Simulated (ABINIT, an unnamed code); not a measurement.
# Calcium (Fm-3m): electron-phonon coupling, part 6 of 6

How strong is the electron-phonon coupling in Calcium (Fm-3m)?

ABINIT 10.8.3; DFT PBE, scalar-relativistic, plane waves, PseudoDojo norm-conserving pseudopotentials.

So far, electron-phonon coupling constant: step 10 (coupling on the Fermi surface) 0.159; step 11 (integration Gaussian, broadening 0.005 Ha) 0.111; step 12 (integration Gaussian, broadening 0.01 Ha) 0.102. Also logarithmic mean frequency weighted by the coupling (K): step 10 173; step 11 150; step 12 143.

### 14. A second program

A second program on the same cell, potentials, cutoff and meshes tests the implementation of the phonon response, not its convergence. Its couplings are summed in its own way.

This step: DFT PBE, scalar-relativistic, plane waves, PseudoDojo norm-conserving pseudopotentials (unnamed code).

Contents of input.yaml:

```yaml
crystal:
  lattice:
    - [0.0, 2.7638645803, 2.7638645803]
    - [2.7638645803, 0.0, 2.7638645803]
    - [2.7638645803, 2.7638645803, 0.0]
  atoms:
    - { symbol: Ca, position: [0.0, 0.0, 0.0] }
kpoints:
  mp_grid: { grid: [8, 8, 8] }
hamiltonian:
  xc: pbe
  pseudopotentials: { kind: nc, accuracy: standard }
scf:
  occupations: { method: gaussian, width: 0.27211 }
output:
  eigenvalues: true
basis:
  ecutwfc: 761.919
phonons:
  method: dfpt
  qmesh: [4, 4, 4]
  temperatures: { t_max: 1000, t_step: 50 }
  qpath:
    path:
      - [[0.0, 0.0, 0.0], [0.5, 0.0, 0.5], [0.625, 0.25, 0.625]]
      - [[0.375, 0.375, 0.75], [0.0, 0.0, 0.0], [0.5, 0.5, 0.5], [0.5, 0.25, 0.75], [0.5, 0.0, 0.5]]
    npoints: 10
  electrical_resistivity: { temperatures: [77, 300], mesh: [16, 16, 16] }
```

Launch:

```
dft run input.yaml --threads 4 --pin off --max-ram 8192MiB --backend cpu --events-out ev --progress --plain --runs-dir out
```

Numbers of over 12 decimals in the logs are rounded to 6 here.

The log of the run:

```text
Warning: basis.ecutwfc = 761.919 eV is below the records' recommended 925.187132 eV, and the density's cutoff is lower with it unless basis.ecutrho_ratio is high enough to keep the records' density cutoff: compare with a run at a higher cutoff
Engine: dft, x86_64-unknown-linux-gnu
Pseudopotentials: kind: nc
Pseudopotential: Ca, nc, valence charge 10, recommended cutoff 925.187132 eV (normal), Ca.nc.paw (PseudoDojo's, or run here from an input of PseudoDojo's; its table is named by hamiltonian.pseudopotentials.accuracy)
Functional definition: PBE
  parameter kappa = 0.804
  parameter beta = 0.066725
  exchange = pbe_x(kappa = kappa, mu = beta*pi^2/3)
  correlation = pbe_c(beta = beta)
Crystal: 1 atoms, lattice volume = 42.226 Å³
Basis set: ecut = 761.919 eV, 1989 PW (Γ), exchange–correlation on 72×72×72 points (8 copies of the dense FFT grid, shifted against one another)
Bands: 9, of which v1, the nominal top of the filled ones, is band 5 counted from 1 (4 counted from 0)
Symmetry: 48 space group operations
k-points: 29 of 512
Non-local potential: Ca, projectors of the file, l = 0: 2, l = 1: 2, l = 2: 2
Initial density: superposition of atomic densities (chi_scale 0.1, normalization cell)
Initial wavefunctions: pseudopotential atomic-orbital guess
Functional: x = pbe(κ = 0.804, μ = 0.219515), c = pbe(β = 0.066725)
SCF iter   1: F=—  HF=-1053.423736 eV  |F-HF|=—  |Δ(HF+E_count)|=         —  Δρ=7.42e-3  dr2=1.93e-2  ethr=3.10e-3  ⟨swp⟩=6.3  Hψ=2340  notcnv=0
preconditioner: auto → none  [metal: Δε(μ)=0.094 eV  Ē_g=3.475 eV  σ=0.272 eV  W_gap=0.19  n_scr=8 (ndim 8)  ℏωp=8.1 eV  f_vac=0.000  D(μ)=1.18/eV (n_scr^D=8)  sad-step TF]
SCF iter   2: F=—  HF=-1053.426739 eV  |F-HF|=—  |Δ(HF+E_count)|=   3.00e-3  Δρ=4.66e-3  dr2=8.38e-3  ethr=1.93e-4  ⟨swp⟩=1.0  Hψ=493  notcnv=0
SCF iter   3: F=—  HF=-1053.429448 eV  |F-HF|=—  |Δ(HF+E_count)|=   2.71e-3  Δρ=7.10e-4  dr2=1.47e-4  ethr=8.38e-5  ⟨swp⟩=1.9  Hψ=290  notcnv=0
SCF iter   4: F=—  HF=-1053.429413 eV  |F-HF|=—  |Δ(HF+E_count)|=   3.50e-5  Δρ=1.89e-4  dr2=4.02e-6  ethr=1.47e-6  ⟨swp⟩=2.1  Hψ=398  notcnv=0
SCF iter   5: F=—  HF=-1053.429413 eV  |F-HF|=—  |Δ(HF+E_count)|=   3.09e-7  Δρ=1.54e-5  dr2=6.25e-8  ethr=4.02e-8  ⟨swp⟩=2.0  Hψ=304  notcnv=0
SCF iter   6: F=—  HF=-1053.429413 eV  |F-HF|=—  |Δ(HF+E_count)|=   2.03e-7  Δρ=6.16e-6  dr2=7.93e-9  ethr=6.25e-10  ⟨swp⟩=1.1  Hψ=267  notcnv=0
SCF iter   7: F=—  HF=-1053.429413 eV  |F-HF|=—  |Δ(HF+E_count)|=  3.90e-10  Δρ=2.87e-7  dr2=1.21e-11  ethr=7.93e-11  ⟨swp⟩=2.0  Hψ=398  notcnv=0
SCF iter   8: F=-1053.429413 eV  HF=-1053.429413 eV  |F-HF|=9.09e-13  |Δ(HF+E_count)|=  2.73e-12  Δρ=3.33e-8  dr2=1.06e-13  ethr=1.00e-12  ⟨swp⟩=6.0  Hψ=1120  notcnv=0
SCF 1 converged in 8 iterations: F = -1053.429413 eV  dr2 = 1.06e-13
NSCF: frozen V_eff on 29 k-points
NSCF: frozen V_eff on 59 k-points
DFPT response loops at q = (0, 0, 0) (fractional): preconditioner auto → Kerker (q_TF=auto, 2.146 Å⁻¹) (partly filled bands, converged f_vac=0.000); β = 1.00, the filter's whole step (`scf.mixing.beta` (0.50) is not read by the response loops under this deck's `scf.mixing.preconditioner`; to damp them name `kerker` or `kerker_dos`, under which they read `scf.mixing.beta`, and type it under 1.00, their step now; both keys bind the ground state too); Broyden in place of MSR1
NSCF: frozen V_eff on 576 k-points
DFPT response loops at q = (0, 0, 0.25) (fractional): mixed as the last ones told, above
NSCF: frozen V_eff on 300 k-points
DFPT response loops at q = (0, 0, -0.5) (fractional): mixed as the last ones told, above
NSCF: frozen V_eff on 328 k-points
DFPT response loops at q = (0, 0.25, 0.25) (fractional): mixed as the last ones told, above
NSCF: frozen V_eff on 1024 k-points
DFPT response loops at q = (0, 0.25, -0.5) (fractional): mixed as the last ones told, above
NSCF: frozen V_eff on 576 k-points
DFPT response loops at q = (0, 0.25, -0.25) (fractional): mixed as the last ones told, above
NSCF: frozen V_eff on 190 k-points
DFPT response loops at q = (0, -0.5, -0.5) (fractional): mixed as the last ones told, above
NSCF: frozen V_eff on 328 k-points
DFPT response loops at q = (0.25, -0.5, -0.25) (fractional): mixed as the last ones told, above
SCF iter   1: F=—  HF=-1053.423736 eV  |F-HF|=—  |Δ(HF+E_count)|=         —  Δρ=7.42e-3  dr2=1.93e-2  ethr=3.10e-3  ⟨swp⟩=6.3  Hψ=2340  notcnv=0
SCF iter   2: F=—  HF=-1053.426739 eV  |F-HF|=—  |Δ(HF+E_count)|=   3.00e-3  Δρ=4.66e-3  dr2=8.38e-3  ethr=1.93e-4  ⟨swp⟩=1.0  Hψ=493  notcnv=0
SCF iter   3: F=—  HF=-1053.429448 eV  |F-HF|=—  |Δ(HF+E_count)|=   2.71e-3  Δρ=7.10e-4  dr2=1.47e-4  ethr=8.38e-5  ⟨swp⟩=1.9  Hψ=290  notcnv=0
SCF iter   4: F=—  HF=-1053.429413 eV  |F-HF|=—  |Δ(HF+E_count)|=   3.50e-5  Δρ=1.89e-4  dr2=4.02e-6  ethr=1.47e-6  ⟨swp⟩=2.1  Hψ=398  notcnv=0
SCF iter   5: F=—  HF=-1053.429413 eV  |F-HF|=—  |Δ(HF+E_count)|=   3.09e-7  Δρ=1.54e-5  dr2=6.25e-8  ethr=4.02e-8  ⟨swp⟩=2.0  Hψ=304  notcnv=0
SCF iter   6: F=—  HF=-1053.429413 eV  |F-HF|=—  |Δ(HF+E_count)|=   2.03e-7  Δρ=6.16e-6  dr2=7.93e-9  ethr=6.25e-10  ⟨swp⟩=1.1  Hψ=267  notcnv=0
SCF iter   7: F=—  HF=-1053.429413 eV  |F-HF|=—  |Δ(HF+E_count)|=  3.90e-10  Δρ=2.87e-7  dr2=1.21e-11  ethr=7.93e-11  ⟨swp⟩=2.0  Hψ=398  notcnv=0
SCF iter   8: F=-1053.429413 eV  HF=-1053.429413 eV  |F-HF|=1.14e-12  |Δ(HF+E_count)|=  2.96e-12  Δρ=3.07e-8  dr2=9.08e-14  ethr=1.00e-12  ⟨swp⟩=2.6  Hψ=566  notcnv=0
SCF 2 converged in 8 iterations: F = -1053.429413 eV  dr2 = 9.08e-14
NSCF: frozen V_eff on 29 k-points
NSCF: frozen V_eff on 29 k-points
[...]
SCF converged after 8 iterations
Free energy (F): -1053.429413 eV
Harris-Foulkes:  -1053.429413 eV  (|F-HF|=9.09e-13)
Internal energy: -1053.386034 eV  (E = F + TS)
E sigma→0 (E₀):  -1053.407723 eV
Entropy (-TS):   -0.043379 eV (-43.379 meV/atom)
Fermi energy:    4.992114 eV
--- Per-component energies (eV) ---
  E_band       = -174.666164
  E_kinetic    = 358.693396
  E_local      = -976.914129  (includes V_loc(G=0)·N_el)
  E_nonlocal   = 90.045318
  E_hartree    = 270.355778
  E_xc         = -198.391802
  E_vxc        = -187.202304  (∫ρ·V_xc dr)
  E_ewald      = -597.174595
  E_smearing   = -0.043379  (= −TS)
  E_closure    = 0.000000  (closes the sum)
  Σ components = -1053.429413   (vs F -1053.429413, Δ=0.00e0)
--- Band table (eV; the first three rows and the last of 29) ---
  k-point 0: bands = ["-37.0302", "-17.9428", "-17.9428", "-17.9428", "0.9876", "7.3428", "7.3428", "7.3428", "8.4092"]
  k-point 1: bands = ["-37.0287", "-17.9632", "-17.9457", "-17.9457", "1.2522", "7.0677", "7.4326", "7.4326", "8.3372"]
  k-point 2: bands = ["-37.0239", "-18.0120", "-17.9524", "-17.9524", "2.0049", "6.4250", "7.4764", "7.4764", "8.4194"]
  k-point 28: bands = ["-37.0121", "-18.0326", "-18.0326", "-17.9942", "5.2085", "5.7027", "5.7027", "7.5684", "9.2760"]
--- Phonons (Γ-DFPT): 1 representative perturbation + reference (Σ response iterations 4) ---
  ASR residual: 6.102e-5 → 0.000e0 eV/Å²; symmetrization residual: 1.355e-20 eV/Å²
  ASR residual per site (eV/Å²): 6.10e-5
  Γ frequencies (cm⁻¹): 0.00 0.00 0.00
--- Phonons (arbitrary-q DFPT): 8 irreducible q on the 4×4×4 mesh ---
  q = [0.0000, 0.0000, 0.0000] (star 1, of the zone-centre solve; hermiticity 1.41e-27, symmetrization 6.66e-16): 0.00 0.00 0.00
  q = [0.0000, 0.0000, 0.2500] (star 8, 1 solved perturbation on 288 of 512 k-point pairs; hermiticity 5.58e-9, symmetrization 2.79e-9): 52.63 52.63 114.55
  q = [0.0000, 0.0000, -0.5000] (star 4, 1 solved perturbation on 150 of 512 k-point pairs; hermiticity 2.53e-11, symmetrization 1.28e-11): 76.12 76.12 152.40
  q = [0.0000, 0.2500, 0.2500] (star 6, 2 solved perturbations in 264 linear systems a pass and spin channel, the states on 164 of 512 k-point pairs; hermiticity 8.56e-11, symmetrization 2.74e-11): 89.87 89.87 110.31
  q = [0.0000, 0.2500, -0.5000] (star 24, 2 solved perturbations in 800 linear systems a pass and spin channel, the states on 512 of 512 k-point pairs; hermiticity 4.25e-9, symmetrization 4.18e-10): 104.75 115.49 151.37
  q = [0.0000, 0.2500, -0.2500] (star 12, 2 solved perturbations in 452 linear systems a pass and spin channel, the states on 288 of 512 k-point pairs; hermiticity 1.54e-9, symmetrization 7.66e-10): 73.86 121.38 135.36
  q = [0.0000, -0.5000, -0.5000] (star 3, 2 solved perturbations in 154 linear systems a pass and spin channel, the states on 95 of 512 k-point pairs; hermiticity 2.23e-10, symmetrization 1.09e-10): 127.55 127.55 164.46
  q = [0.2500, -0.5000, -0.2500] (star 6, 2 solved perturbations in 251 linear systems a pass and spin channel, the states on 164 of 512 k-point pairs; hermiticity 2.14e-11, symmetrization 1.07e-11): 107.48 146.81 146.81
  sum rule: each row above includes the acoustic sum rule's correction from the zone centre's row sums; it moved no ω² by more than (0.64 cm⁻¹)²
  mesh force constants: q→R imaginary residual 0.00e0; ASR residual 6.102e-5 → 0.000e0 eV/Å²; symmetrization residual 6.661e-16 eV/Å²
  interpolated dispersion: 62 rows × 3 modes
  density of states and harmonic sums: on the 20×20×20 q-mesh, interpolated from the force constants of a 4×4×4 supercell (no non-analytic term)
  largest difference from the sums on the solved wave vectors: F 1.29e-2 eV, S 1.69e-5 and C_V 4.01e-6 eV/K
  zero-point energy: 0.020676 eV/cell   skipped modes (ω ≤ 0): 3   left out of the sums: 1.25e-4 of the cell's modes: C_V's classical limit lies that fraction below 3 k_B per atom; for a crystal, a wire or a layer, F and S can be off by more, and a phonons.interpolated_qmesh denser along its periods is the remedy for the sampling
--- Electrical resistivity: potentials and phonons of a 4×4×4 supercell ---
  scattering by harmonic phonons alone, with no dipole-dipole term; scattering by other electrons, impurities, surfaces and spin disorder is left out, and so is spin–orbit coupling
  the resistivity is that of a variational response, whose dependence on the energy is improved iteratively
  at the Fermi level of each mesh (of a tensor a third of its trace):
           mesh   spin    states/(eV spin)  plasma energy (eV)         λ      λ_tr    ħω_log (meV)
       16×16×16                     0.6880              4.1154    0.1312    0.1273          11.628
          8×8×8                     0.5351              3.7390    0.1038    0.0949          12.091
          4×4×4                     0.2920              3.2395    0.0668    0.0586          11.750
  resistivity on the deck's mesh, µΩ·cm:
     T (K)       trace/3  mesh converged            xx            yy            zz    lowest order   relaxation time
     77.00      1.5784e0              no      1.5784e0      1.5784e0      1.5784e0        1.7607e0          1.6060e0
    300.00      8.4496e0              no      8.4496e0      8.4496e0      8.4496e0        8.9216e0          8.9215e0
  mean free path at 77 K (of a tensor a third of its trace): 102 nm by what each carries, 87.0 by the Fermi surface alone
  Hall coefficient in a weak field at 77 K (a third of the trace): -3.328e-10 m³/C (as a tensor it moves by 36.6 % between the two finest meshes); by each state's relaxation time: -3.669e-10 m³/C; by a constant relaxation time: -3.789e-10 m³/C
  mean free path at 300 K (of a tensor a third of its trace): 18.6 nm by what each carries, 16.3 by the Fermi surface alone
  Hall coefficient in a weak field at 300 K (a third of the trace): -2.508e-10 m³/C (as a tensor it moves by 9.4 % between the two finest meshes); by each state's relaxation time: -2.703e-10 m³/C; by a constant relaxation time: -2.540e-10 m³/C
  the resistivity times a path that all electrons share, by the Fermi surface of the deck's mesh alone (a third of the trace): 1.374e-15 Ω·m²
  not converged in the mesh (λ; λ_tr; the resistivity at 77 K by 3.56 %; the resistivity at 300 K by 2.58 %): between neighbouring meshes, the two finest first, λ moves by 20.88 % and 35.67 %, λ_tr by 25.41 % and 38.23 % and the resistivity by up to 3.56 % and 25.56 %; an estimate, no bound, puts it up to 7.9e-7 % above the Boltzmann equation's exact value after up to 3 iterations (at most 30 are made, fewer where the estimate is under 1.0e-6 % of each spin channel's own resistivity)
  vibrations of 64 cells: unjudged by the run; compare a larger repeat
  the changes of the potential over all sites missed a rigid shift's by 0.00 % (the site terms' by 0.00 %)
  at the force constants' own smearing the fine mesh and the k-points of their solves give squared frequencies that differ by 1.6 % of the larger at the most, at (0, 0, -0.5)
```

The job ended after 2.1 min (4 threads of Intel Xeon 6975P-C (Granite Rapids), shared host; peak memory 4 GiB; 7.6 min of CPU time).

This step gave:

* sum-rule residual before enforcement: 6.10e-5 eV/Å²
* mean frequency: 111.2 cm⁻¹
* Debye temperature (second moment): 215 K
* logarithmic mean frequency: 105.7 cm⁻¹
* electron-phonon coupling constant: 0.1312
* logarithmic mean frequency weighted by the coupling: 134.9 K
* lowest mode on the q mesh (acoustic ones at the zone centre apart): 52.63 cm⁻¹
* zero-point energy per atom: 20.68 meV
* vibrational entropy at 300 K: 42.20 J/(mol atoms K)

The alpha^2 F has structure finer than the step of the table below, so its rows give means over 0.5 meV, whole bins alone (the curve runs from 0.04 to 20.3 meV). Peaks (meV: height): 18.69: 0.362.

Alpha^2 F against phonon energy; means over each step:

phonon energy (meV), alpha^2 F and a bar:
```
      0.5      0.000 
      1.0      0.000 
      1.5      0.000 
      2.0      0.002 
      2.5      0.003 
      3.0      0.005 
      3.5      0.006 #
      4.0      0.008 #
      4.5      0.010 #
      5.0      0.012 #
      5.5      0.015 ##
      6.0      0.016 ##
      6.5      0.018 ##
      7.0      0.020 ##
      7.5      0.021 ##
      8.0      0.021 ##
      8.5      0.022 ##
      9.0      0.023 ##
      9.5      0.025 ###
     10.0      0.028 ###
     10.5      0.030 ###
     11.0      0.032 ###
     11.5      0.035 ####
     12.0      0.039 ####
     12.5      0.044 #####
     13.0      0.049 #####
     13.5      0.046 #####
     14.0      0.043 #####
     14.5      0.044 #####
     15.0      0.046 #####
     15.5      0.055 ######
     16.0      0.073 ########
     16.5      0.101 ###########
     17.0      0.110 ############
     17.5      0.127 ##############
     18.0      0.162 #################
     18.5      0.280 ##############################
     19.0      0.107 ###########
     19.5      0.028 ###
     20.0      0.015 ##
```

### 15. Side by side: ABINIT PseudoDojo and the unnamed code, PseudoDojo

Numbers from this step:

| Item | Value |
| --- | --- |
| root-mean-square difference | 0.26 cm⁻¹ |
| largest difference | 0.47 cm⁻¹ |
| root-mean-square difference on the path | 0.1 cm⁻¹ |
| largest difference on the path | 0.2 cm⁻¹ |

The 12 of 21 modes that differ most. Frequencies side by side:

```
q (reciprocal lattice)  mode  ABINIT PseudoDojo (cm⁻¹)  unnamed, PseudoDojo (cm⁻¹)
              0.25 0 0     1                      53.1                      52.63
              0.25 0 0     2                      53.1                      52.63
              0.25 0 0     3                     114.8                      114.5
               0.5 0 0     1                     76.45                      76.12
               0.5 0 0     2                     76.45                      76.12
           0.25 0.25 0     1                     90.06                      89.87
           0.25 0.25 0     2                     90.06                      89.87
           0.25 0.25 0     3                     110.5                      110.3
            0.5 0.25 0     1                       105                      104.8
            0.5 0.25 0     2                     115.7                      115.5
          -0.25 0.25 0     1                     74.21                      73.86
        -0.25 0.5 0.25     1                     107.7                      107.5
```

The two runs side by side. Further quantities:

| quantity | ABINIT PseudoDojo | unnamed code, PseudoDojo |
| --- | --- | --- |
| λ | 0.1594 | 0.131 |
| ω_log (K) | 172.9 | 134.9 |

The interpolated bands of the two lie on top of each other.

At the solved wavevectors the largest difference (acoustic modes at Γ apart) is 0.3 % of the highest mode; λ differs by 22 %.

### 16. Results

| Property | Result |
| --- | --- |
| space group after relaxation | Fm-3m |
| volume per atom | 42.2 Å³ |
| q mesh | 4×4×4 |
| lowest mode on the q mesh (acoustic ones at the zone centre apart) | 53.1 cm⁻¹ |
| zero-point energy per atom | 20.7 meV |
| heat capacity at 300 K | 24.3 J/(mol atoms K) |
| vibrational entropy at 300 K | 42.1 J/(mol atoms K) |
| electron-phonon coupling constant | 0.159 |
| logarithmic mean frequency weighted by the coupling | 172.9 K |
| density of states at the Fermi level | 1.38 states/eV/cell |
| imaginary modes on the q mesh | none |
| largest difference from the unnamed code, PseudoDojo | 0.47 cm⁻¹ |

In words: These meshes don't fix the electron-phonon coupling of Calcium (Fm-3m): λ on the q mesh runs from 0.10 to 0.16 with the way of summing, weak coupling throughout. Calcium (Fm-3m) is dynamically stable on the 4×4×4 mesh; its spectrum reaches 165 cm⁻¹. The base run prints -0.37 GPa, mostly the error of a finite basis; the relaxation, with a smoothed and higher cutoff, had brought the cell to rest. λ is 0.16 by tetrahedra on the dense mesh and 0.13 by the unnamed code's sums without a broadening; neither is converged in the meshes. ABINIT PseudoDojo and the unnamed code, PseudoDojo agree to 0.47 cm⁻¹ (0.3 % of the highest mode compared) on all solved modes but the acoustic ones at Γ. These are harmonic frequencies at zero temperature: anharmonic shifts and linewidths and thermal expansion are left out. In a metal the frequencies hang on the k mesh and the smearing, most of all near Kohn anomalies. The unnamed code warns that the cutoff lies 18 % under the one recommended for these files; agreement at one cutoff is not convergence.

[Host names and launcher messages were left out of these logs when they were recorded.]

[Logs are printed without paths, hosts, clocks, repeated set-up lines and the standing remarks that a program may print on its own settings, such as how far it seeks lower states.]

[Hosts, paths, dates, database ids (printed as entryN), source tags and the programs' standing remarks are cut or masked in the printed files.]
